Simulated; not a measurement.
# Bands by layer and vacuum level of monolayer CoS, part 2 of 4

How far below the vacuum do the levels of monolayer CoS lie, and where along the normal do they sit?

DFT, PBEsol, plane-wave PAW, default files, scalar-relativistic (the session's first sound run).

So far, work function, upper face (eV): step 3 (relaxing the atoms) 4.62.

## 4. Bands by layer (continued)

A(k,E), total, spin up over k along the path and E. Zero: Fermi level.

Ten even steps from '0' (0.0 eV⁻¹) to '9' (6.0 eV⁻¹), each cell a mean:
```
000000000001210000000000000000
000000000000000000000000000000
000000000000000000000000000000
000000000134543221000000000000
000000014531113322232210000000
000002464222222245678875200000
011335410000000022211135554110
554574222222122210000000353455
124410001258985210000000014421
973222458975557985311110011379
234567885322222358865568986432
234555210000000001377753235532
986310000000000000023455555589
211222210000000002210000111112
454100012222122221000000012554
111453212235553210011123554111
555567753442224556888876555555
000001378655555665322221100000
000001223455555544310000000000
000133221000000001245554420000
444421000000000000000000134544
110000000000000000000000000011
```
Columns: k along the path (Å⁻¹) from 0 to 2.96; rows upwards: E (eV) from -7.7 to 3.28.

A(k,E), total, spin dn over k along the path and E. Zero: Fermi level.

Ten even steps from '_' (0.0 eV⁻¹) to '@' (5.8 eV⁻¹), each cell a mean:
```
______________________..::..________________________________
____________________________________________________________
______________________..::::..______________________________
________________::==++==--====--::::::::....________________
__________..--==++--::......::==++====++****++==::__________
::----======****--::..::::::::::--==========++++==++++==--::
--::::::==**::....::::------::..______________::++--..::::--
____::++--________..::++**++--..__________________--++::____
++**++::....::==**%%%%******%%%%##==::..____________..==**++
##++++++**##%%@@%%++==------==++**##%%**++++****##**++++**##
..::==++****==::________________..--++##%%%%**++==++**==::..
@@@@##++--..________________________..----==++++++====**@@@@
::::::::::::::::..______________..::::__________....::::::::
::..__________....::::::::::::::..______________________..::
====++--..________________________________________..==++====
::::::==++==--::::--==++++++==--::::::::====++++++++--::::::
======++++**##**++**++========++##%%@@%%####****++++++======
__________..::****++++======++++==::....____________________
__________::--::----==================::....________________
____..::==--::..__________________..::====++++++++==::..____
++++==--..________________________________________..--==++++
____________________________________________________________
```
Columns: k along the path (Å⁻¹) from 0 to 2.96; rows upwards: E (eV) from -7.7 to 3.28.

A(k,E), top over k along the path and E. Zero: Fermi level.

Values in eV⁻¹, 12 rows by 16 columns, each cell a mean:
```
0.00 0.00 0.00 0.00 0.01 0.06 0.32 0.14 0.02 0.01 0.00 0.00 0.00 0.00 0.00 0.00
0.00 0.00 0.00 0.01 0.03 0.12 0.19 0.16 0.09 0.05 0.02 0.01 0.01 0.00 0.00 0.00
0.01 0.01 0.04 0.15 0.38 0.40 0.34 0.37 0.40 0.35 0.33 0.31 0.14 0.04 0.01 0.01
0.03 0.06 0.21 0.26 0.10 0.06 0.08 0.07 0.08 0.12 0.16 0.17 0.29 0.20 0.06 0.03
0.09 0.18 0.10 0.06 0.13 0.19 0.20 0.20 0.14 0.08 0.03 0.02 0.03 0.11 0.17 0.09
0.11 0.10 0.17 0.20 0.14 0.06 0.04 0.05 0.11 0.14 0.16 0.16 0.17 0.16 0.11 0.11
0.23 0.19 0.10 0.04 0.01 0.01 0.01 0.01 0.01 0.03 0.04 0.05 0.05 0.09 0.17 0.22
0.62 0.27 0.04 0.02 0.02 0.01 0.01 0.01 0.01 0.02 0.02 0.02 0.03 0.06 0.30 0.62
0.24 0.51 0.55 0.26 0.11 0.13 0.14 0.14 0.12 0.19 0.40 0.47 0.50 0.60 0.49 0.24
0.05 0.07 0.18 0.44 0.54 0.40 0.30 0.34 0.46 0.39 0.18 0.13 0.15 0.12 0.07 0.05
0.02 0.05 0.11 0.13 0.16 0.25 0.32 0.29 0.21 0.23 0.25 0.24 0.20 0.13 0.05 0.02
0.11 0.09 0.03 0.01 0.01 0.01 0.01 0.01 0.01 0.01 0.02 0.02 0.02 0.04 0.09 0.11
```
Columns: k along the path (Å⁻¹) from 0 to 2.96; rows upwards: E (eV) from -7.7 to 3.28.

A(k,E), middle over k along the path and E. Zero: Fermi level.

Ten even steps from '0' (0.0 eV⁻¹) to '9' (7.6 eV⁻¹), each cell a mean:
```
000000000000000000000000000000
000000000000000000000000000000
000000000000100000000000000000
000000001233333221110000000000
000001124321112333334432100000
222233553211112234555665433222
222345311122222111100013543222
334553222234443210000000244433
345311124688988642100000013543
985456799975557998754344544589
234678764211111247888888887532
666543200000000001367776445666
655322211000000012222333444456
111112111121112111110000001111
233100011221112210000000012332
001343211123332111112223432100
222224433322222345665554322222
000000145433333432111110000000
000001112233333322100000000000
000122110000000000112222210000
233210000000000000000000012332
000000000000000000000000000000
```
Columns: k along the path (Å⁻¹) from 0 to 2.96; rows upwards: E (eV) from -7.7 to 3.28.

Peaks of A(k,E) at the labelled points: for each region the eleven nearest the zero at most, each over 6 % of that point's highest, and the highest may be left out; weight and spread sum the levels within three half widths or 0.3 eV, so near peaks share levels. Peaks of the spectral function, the first 40 of 94 rows:

```csv
point,weight on,E (eV),A (1/eV),weight near the peak,rms spread of levels (eV)
M,total,-7.04,8.856,4,0.069
M,total,-4.84,10.18,4,0.053
M,total,-3.78,12.86,4,0.015
M,total,-2.88,13.98,6,0.133
M,total,-2.6,9.428,8,0.203
M,total,-2.42,8.66,4,0.098
M,total,-1.6,9.73,4,0.073
M,total,-1.5,10.36,8,0.176
M,total,-1.24,14.02,6,0.125
M,total,-0.38,6.834,2,0
M,total,0.3,6.631,2,0
M,top,-7.12,0.261,0.118,0.069
M,top,-7.04,0.267,0.118,0.069
M,top,-4.84,0.502,0.193,0.053
M,top,-3.78,2.171,0.693,0.015
M,top,-2.88,0.412,0.181,0.139
M,top,-2.6,0.311,0.222,0.19
M,top,-1.48,0.287,0.154,0.137
M,top,-1.22,0.278,0.153,0.135
M,middle,-7.04,3.483,1.588,0.069
M,middle,-4.86,3.297,1.278,0.053
M,middle,-3.78,4.659,1.417,0.015
M,middle,-2.88,9.801,4.173,0.132
M,middle,-2.6,6.473,5.643,0.205
M,middle,-2.42,6.241,2.82,0.098
M,middle,-1.62,7.871,3.119,0.072
M,middle,-1.5,7.73,6.274,0.179
M,middle,-1.24,11,4.549,0.122
M,middle,-0.38,5.983,1.764,0
M,middle,0.3,5.829,1.765,0
Γ,total,-3.56,3.492,1,0
Γ,total,-1.76,3.973,1,0
Γ,total,-1.36,7.55,3,0.104
Γ,total,-0.86,12.4,5,0.09
Γ,total,-0.54,8.144,4,0.132
Γ,total,0.1,3.792,1,0
Γ,total,0.68,4.792,2,0.069
Γ,total,0.78,4.783,2,0.069
Γ,total,1.52,7.291,4,0.136
Γ,total,1.8,7.257,4,0.136
```

The DOS has structure finer than the step of the table below, so its rows give means over 1 eV, whole bins alone (the curve runs from -17.2 to 5.08 eV). Peaks (eV: height): total -14.0: 6.73, -5.0: 9.74, -1.7: 8.48, 0.6: 5.80; Co 3d -5.0: 3.07, -1.7: 7.80, 0.5: 3.55; S 3p -6.4: 2.50, -5.0: 6.31, 0.7: 2.14; Co 4s -15.1: 0.399, -6.4: 0.566, 4.9: 0.484.

* holds the states left over by the projection beside any projected weight of its own. Table of DOS by E, zero at the Fermi level; means over each step; values in states/eV/cell:

```csv
E (eV),total,Co 3d,S 3p,Co 4p*,Co 4s,S 3s
-16,0.0103,6.3e-5,2.7e-4,4.6e-6,0.00416,0.00578
-15,1.09,0.0229,0.0287,0.00329,0.329,0.701
-14,2.90,0.201,0.0362,0.0136,0.172,2.47
-13,2.6e-4,1.9e-5,0,0,1.6e-6,2.4e-4
-12,0,0,0,0,0,0
-11,0,0,0,0,0,0
-10,0,0,0,0,0,0
-9,0,0,0,0,0,0
-8,1.0e-4,2.2e-5,5.6e-5,0,2.1e-5,0
-7,1.47,0.306,0.851,0.0237,0.255,0.0361
-6,2.65,0.588,1.65,0.0551,0.245,0.110
-5,6.80,2.32,4.22,0.144,0.0364,0.0756
-4,1.53,0.717,0.741,0.0431,0.00321,0.0260
-3,2.28,2.09,0.0545,0.101,0.00869,0.0225
-2,6.36,5.80,0.324,0.141,0.0250,0.0701
-1,3.59,3.01,0.432,0.0829,0.0308,0.0379
0,3.50,2.33,1.01,0.103,0.0407,0.0145
1,3.52,1.90,1.43,0.128,0.0172,0.0427
2,0.301,0.143,0.152,0.00397,8.3e-4,0.00174
3,0.0571,2.2e-4,0.00662,0.0152,0.0231,0.0120
4,0.593,0.00582,0.0448,0.344,0.143,0.0556
```

Sums over each group's atoms; a table of it gives point samples, which can step over narrow peaks. Table of DOS of the group by E, zero at the Fermi level; values in states/eV:

```csv
E (eV),layer 2: Co 3d,layer 1: S 3p,layer 3: S 3p,layer 2: Co 4s,layer 1: S 3s,layer 3: S 3s
-16,0,0,0,0,0,0
-15,0.0183,0.0157,0.0157,0.382,0.356,0.356
-14,0.459,0.0289,0.0289,0.178,2.63,2.63
-13,0,0,0,0,0,0
-12,0,0,0,0,0,0
-11,0,0,0,0,0,0
-10,0,0,0,0,0,0
-9,0,0,0,0,0,0
-8,0,0,0,0,0,0
-7,0.310,0.397,0.397,0.278,0.00928,0.00928
-6,0.567,0.861,0.861,0.222,0.0686,0.0686
-5,2.95,3.06,3.06,0.0542,0.0402,0.0402
-4,0.612,0.368,0.368,0.00265,0.0109,0.0109
-3,2.07,0.0213,0.0213,0.00959,0.00864,0.00864
-2,6.50,0.175,0.175,0.0263,0.0377,0.0377
-1,2.22,0.205,0.205,0.0255,0.0172,0.0172
0,1.68,0.408,0.408,0.0309,0.00482,0.00482
1,1.66,0.645,0.645,0.0104,0.0207,0.0207
2,0.0311,0.0173,0.0173,3.6e-5,3.5e-5,3.5e-5
3,1.1e-5,5.6e-4,5.6e-4,0.00443,0.00122,0.00122
4,0.00262,0.0186,0.0186,0.117,0.0245,0.0245
5,0.0878,0.0714,0.0714,0.438,0.0541,0.0541
```

Simulated valence spectra by photon energy, shown to 13 eV, since a deeper line would dwarf them at some energies; the 100 % can be that line's tail at the edge; this run's widths, added to any smearing of the DOS itself: Gaussian 0.15 eV, Lorentzian 0.2 eV. Intensity against binding energy, zero at the Fermi level; values in % of the maximum within 13 eV:

```csv
binding energy (eV),21.2 eV,60 eV,1486.7 eV,5414.7 eV
-1.0,0.672,1.12,1.21,1.25
-0.5,1.38,2.20,2.37,2.35
0.0,10.5,14.4,15.7,15.0
0.5,16.1,25.5,27.1,24.6
1.0,19.4,39.0,40.6,38.5
1.5,36.3,90.6,91.2,80.7
2.0,32.9,85.8,85.8,73.9
2.5,17.4,45.3,45.9,41.9
3.0,12.2,31.9,32.0,27.4
3.5,9.04,18.4,18.9,16.1
4.0,18.3,14.1,18.3,22.2
4.5,50.4,28.6,41.5,55.9
5.0,98.7,52.0,75.7,95.7
5.5,37.1,22.2,31.8,44.7
6.0,32.7,15.0,28.7,70.4
6.5,37.7,16.0,33.7,97.1
7.0,16.2,7.60,15.1,43.8
7.5,2.55,1.36,2.48,6.46
8.0,1.09,0.662,1.15,2.83
8.5,0.674,0.454,0.794,2.01
9.0,0.474,0.347,0.634,1.73
9.5,0.357,0.283,0.558,1.68
10.0,0.281,0.243,0.532,1.80
10.5,0.227,0.218,0.549,2.08
11.0,0.189,0.207,0.616,2.58
11.5,-,0.210,0.757,3.46
12.0,-,0.237,1.04,5.09
12.5,-,0.314,1.67,8.59
```

Maxima picked by a test of local sharpness, so broad peaks and shoulders can be missing; peaks within 0.45 eV of a curve's cut are left out. Valence peaks, by row:

```csv
photon energy (eV),binding energy (eV),height (% of the maximum within 13 eV),main shell,its share (%)
21.2,6.4,39.52,S 3p,91.35
21.2,4.95,100,S 3p,88.09
21.2,1.7,38.65,Co 3d,80.05
21.2,0.3,19.26,S 3p,55.68
60,14,20.89,S 3s,76.21
60,6.4,16.56,Co 3d,57.93
60,5,52.36,Co 3d,71.44
60,1.75,100,Co 3d,98.42
60,0.3,28.6,Co 3d,93.52
1487,14,146.9,S 3s,95.18
1487,6.4,35.01,S 3p,43.22
1487,5,76.28,S 3p,48.17
1487,1.7,100,Co 3d,93.07
1487,0.3,30.74,Co 3d,82.31
5415,14,792.3,S 3s,97.27
5415,6.4,100,Co 4s,45.71
5415,4.95,96.61,S 3p,52.06
5415,1.7,86.12,Co 3d,70.59
5415,0.3,28.54,Co 3d,57.9
```

From the Fermi level. The planar mean, electrostatic potential by z:

```csv
z (Å),"planar mean, electrostatic potential (eV)"
0.0,4.61
0.5,4.61
1.0,4.61
1.5,4.61
2.0,4.61
2.5,4.61
3.0,4.61
3.5,4.61
4.0,4.61
4.5,4.61
5.0,4.60
5.5,4.56
6.0,4.32
6.5,3.17
7.0,-1.71
7.5,-5.32
8.0,-9.51
8.5,-16.8
9.0,-15.0
9.5,-7.67
10.0,-4.63
10.5,0.0492
11.0,3.71
11.5,4.43
12.0,4.58
12.5,4.61
13.0,4.61
13.5,4.61
14.0,4.61
14.5,4.61
15.0,4.61
15.5,4.61
16.0,4.61
16.5,4.61
17.0,4.61
```

The intensity has structure finer than the step of the table below, so its rows give means over 1 eV, whole bins alone (the curve runs from -17.2 to 1.38 eV). Peaks (eV: height): S K-beta -4.9: 99.7; S K-beta, E along x -5.0: 104; S K-beta, E along y -5.0: 104; S K-beta, E along z -4.8: 94.8; S L2,3 -14.0: 99.4.

Shapes are the site's partial DOS without matrix elements, which overweights lines from ligand s bands. The intensity by emission energy less the core level's binding energy, zero at the Fermi level; means over each step; values in % of the unpolarised maximum:

```csv
emission energy less the core level's binding energy (eV),S K-beta,"S K-beta, E along x","S K-beta, E along y","S K-beta, E along z","S L2,3",Co L-alpha
-16,0.363,0.252,0.252,0.583,1.28,0.228
-15,0.973,0.471,0.471,1.98,22.9,0.913
-14,1.13,0.547,0.547,2.30,68.0,2.73
-13,0.563,0.463,0.463,0.763,2.61,0.620
-12,0.586,0.585,0.585,0.587,0.197,0.331
-11,0.790,0.823,0.823,0.722,0.0875,0.368
-10,1.19,1.27,1.27,1.02,0.0522,0.481
-9,2.09,2.31,2.31,1.64,0.0387,0.717
-8,5.47,6.52,6.52,3.36,0.0459,1.46
-7,27.8,34.9,34.9,13.6,1.25,6.72
-6,53.9,57.1,57.1,47.4,3.11,15.0
-5,88.0,89.4,89.4,85.3,2.17,32.7
-4,36.3,26.9,26.9,55.1,0.917,21.7
-3,9.35,7.10,7.10,13.8,0.726,40.8
-2,11.0,7.56,7.56,17.7,2.03,86.0
-1,13.2,11.0,11.0,17.2,1.15,57.3
0,9.22,9.59,9.59,7.33,0.110,18.7
```

Sums over each group's atoms; left-over states aren't shared out by site. Site centres, by row:

```csv
group,element,shell,occupied states,centre of occupied part (eV),centre up to the window's top (eV)
layer 1,S,3s,1.779,-13.18,-12.39
layer 1,S,3p,4.346,-4.846,-3.604
layer 2,Co,4s,1.129,-9.74,-5.837
layer 2,Co,3d,15.98,-2.766,-2.144
layer 3,S,3s,1.779,-13.18,-12.39
layer 3,S,3p,4.346,-4.846,-3.604
```

Broadened DOS, unweighted empty DOS against E, zero at the Fermi level; read off at these points:

E (eV), broadened DOS, unweighted empty DOS (states/eV/cell) and a bar:
```
    -0.93       0.00 
    -0.62       0.01 
    -0.42       0.08 
    -0.12       0.96 ######
    -0.03       1.65 #########
     0.07       2.49 ##############
     0.38       4.74 ###########################
     0.57       5.21 ##############################
     0.88       4.17 ########################
     1.18       2.47 ##############
     1.38       1.71 ##########
     1.68       0.83 #####
     1.88       0.37 ##
     2.17       0.05 
     2.38       0.01 
     2.67       0.00 
     2.98       0.03 
     3.17       0.09 #
     3.48       0.23 #
     3.67       0.29 ##
     3.98       0.47 ###
     4.17       0.78 ####
     4.47       1.51 #########
```

The spectra weight each projected shell by its atomic cross section (Dirac–Hartree–Slater) and angular factor, for linear light with the analyser at 30° from the polarisation. Broadening, on top of any smearing of the DOS itself: a Gaussian of 0.15 eV and a Lorentzian of 0.2 eV plus 0 times the binding energy (full widths), Fermi edge at 300 K. Each atom is damped by exp[−depth/(λ cos θ)], θ = 0° from the normal, λ from the universal curve. Curves are cut 10 eV under the photon energy, above any shell that the free atom's threshold puts out of reach, or at the lower edge of the window: 11.2 eV at 21.2 eV, 17.2 eV at 60 eV, 17.2 eV at 1486.7 eV and 17.2 eV at 5414.7 eV. A star in tables and legends marks shells that hold the states left over by the projection (1.9 % of the filled ones), a stand-in for orbitals that the files don't project on. Dipole terms alone, which is rough above 3 keV; no background, satellites or final-state effects.

How the area divides among the shells (%):

```csv
shell,21.2 eV,60 eV,1486.7 eV,5414.7 eV
S 3s,0.0,5.6,30.9,67.6
S 3p,67.4,9.3,14.7,8.0
Co 4s,0.2,0.4,3.4,10.8
Co 3d,32.0,84.8,50.6,13.1
```

Cross sections used, in Mb an electron:

```csv
shell,21.2 eV,60 eV,1486.7 eV,5414.7 eV
S 3s,-,0.19,9.8e-4,4.3e-5
S 3p,1.1,0.18,2.5e-4,3.5e-6
Co 4s,0.043,0.044,3.4e-4,2.2e-5
Co 3d,0.70,1.2,5.2e-4,3.3e-6
```

Regions along c: top from 10.4 to 13.9 Å, middle from 8.1 to 9.3 Å.

States with weight above 0.08 nearest the zero at M of the zone, within the window kept, -7.2 to 3.3 eV (levels that the program groups as degenerate share a row):

```csv
E (eV),"weight, total","weight, top","weight, middle",spin
-2.89,2.00,0.07,1.38,up
-2.88,2.00,0.04,1.45,up
-2.60,2.00,0.07,1.35,down
-2.40,2.00,0.04,1.47,down
-1.64,2.00,0.00,1.73,up
-1.49,2.00,0.08,1.39,up
-1.23,2.00,0.00,1.72,down
-1.22,2.00,0.07,1.44,down
-0.38,2.00,0.02,1.76,up
0.30,2.00,0.02,1.76,down
```

States with weight above 0.08 nearest the zero at Γ of the zone, within the window kept, -7.2 to 3.3 eV (levels that the program groups as degenerate share a row):

```csv
E (eV),"weight, total","weight, top","weight, middle",spin
-1.35,1.00,0.01,0.66,down
-1.16,1.00,0.09,0.54,up
-1.04,1.00,0.00,0.96,down
-0.89,2.00,0.02,1.56,up
-0.81,1.00,0.08,0.54,down
-0.78,1.00,0.00,0.98,up
-0.53,2.00,0.02,1.58,down
0.11,1.00,0.00,0.98,down
0.66,1.00,0.17,0.41,up
0.80,1.00,0.17,0.40,down
```

States with weight above 0.08 nearest the zero at X of the zone, within the window kept, -7.2 to 3.3 eV (levels that the program groups as degenerate share a row):

```csv
E (eV),"weight, total","weight, top","weight, middle",spin
-2.76,2.00,0.01,1.75,up
-2.43,2.00,0.02,1.70,up
-2.17,2.00,0.00,1.75,down
-2.08,2.00,0.03,1.68,down
-1.86,2.00,0.08,1.47,up
-1.47,2.00,0.07,1.47,down
0.47,2.00,0.16,1.18,up
0.75,2.00,0.16,1.19,down
0.77,2.00,0.08,1.16,up
1.15,2.00,0.08,1.20,down
```

The largest force component on a free atom is 0.025 eV/Å, so the atoms are at rest for these settings too. At the Fermi level the DOS is 2.44 states/eV a cell, and on the broadened curves Co 3d holds 63 % of the total there.

Cost of the run (SCF, states at listed k-points, fields at the nuclei and DOS, PBEsol, spin-polarised, CoS, 4 atoms, k-mesh 10×10×1, cutoff 420 eV): 29 s of wall time on 2 threads of Arm Neoverse V1, shared host.

[end of part 2 of 4]

[Logs are printed without paths, hosts, clocks, repeated set-up lines and the standing remarks that a program may print on its own settings, such as how far it seeks lower states.]

[Hosts, paths, dates, database ids (printed as entryN), source tags and the programs' standing remarks are cut or masked in the printed files.]

[Maps of the electrostatic potential energy from the program leave out the sawtooth potential of an applied field or a dipole correction, so their vacuum need not be flat; work functions include it.]
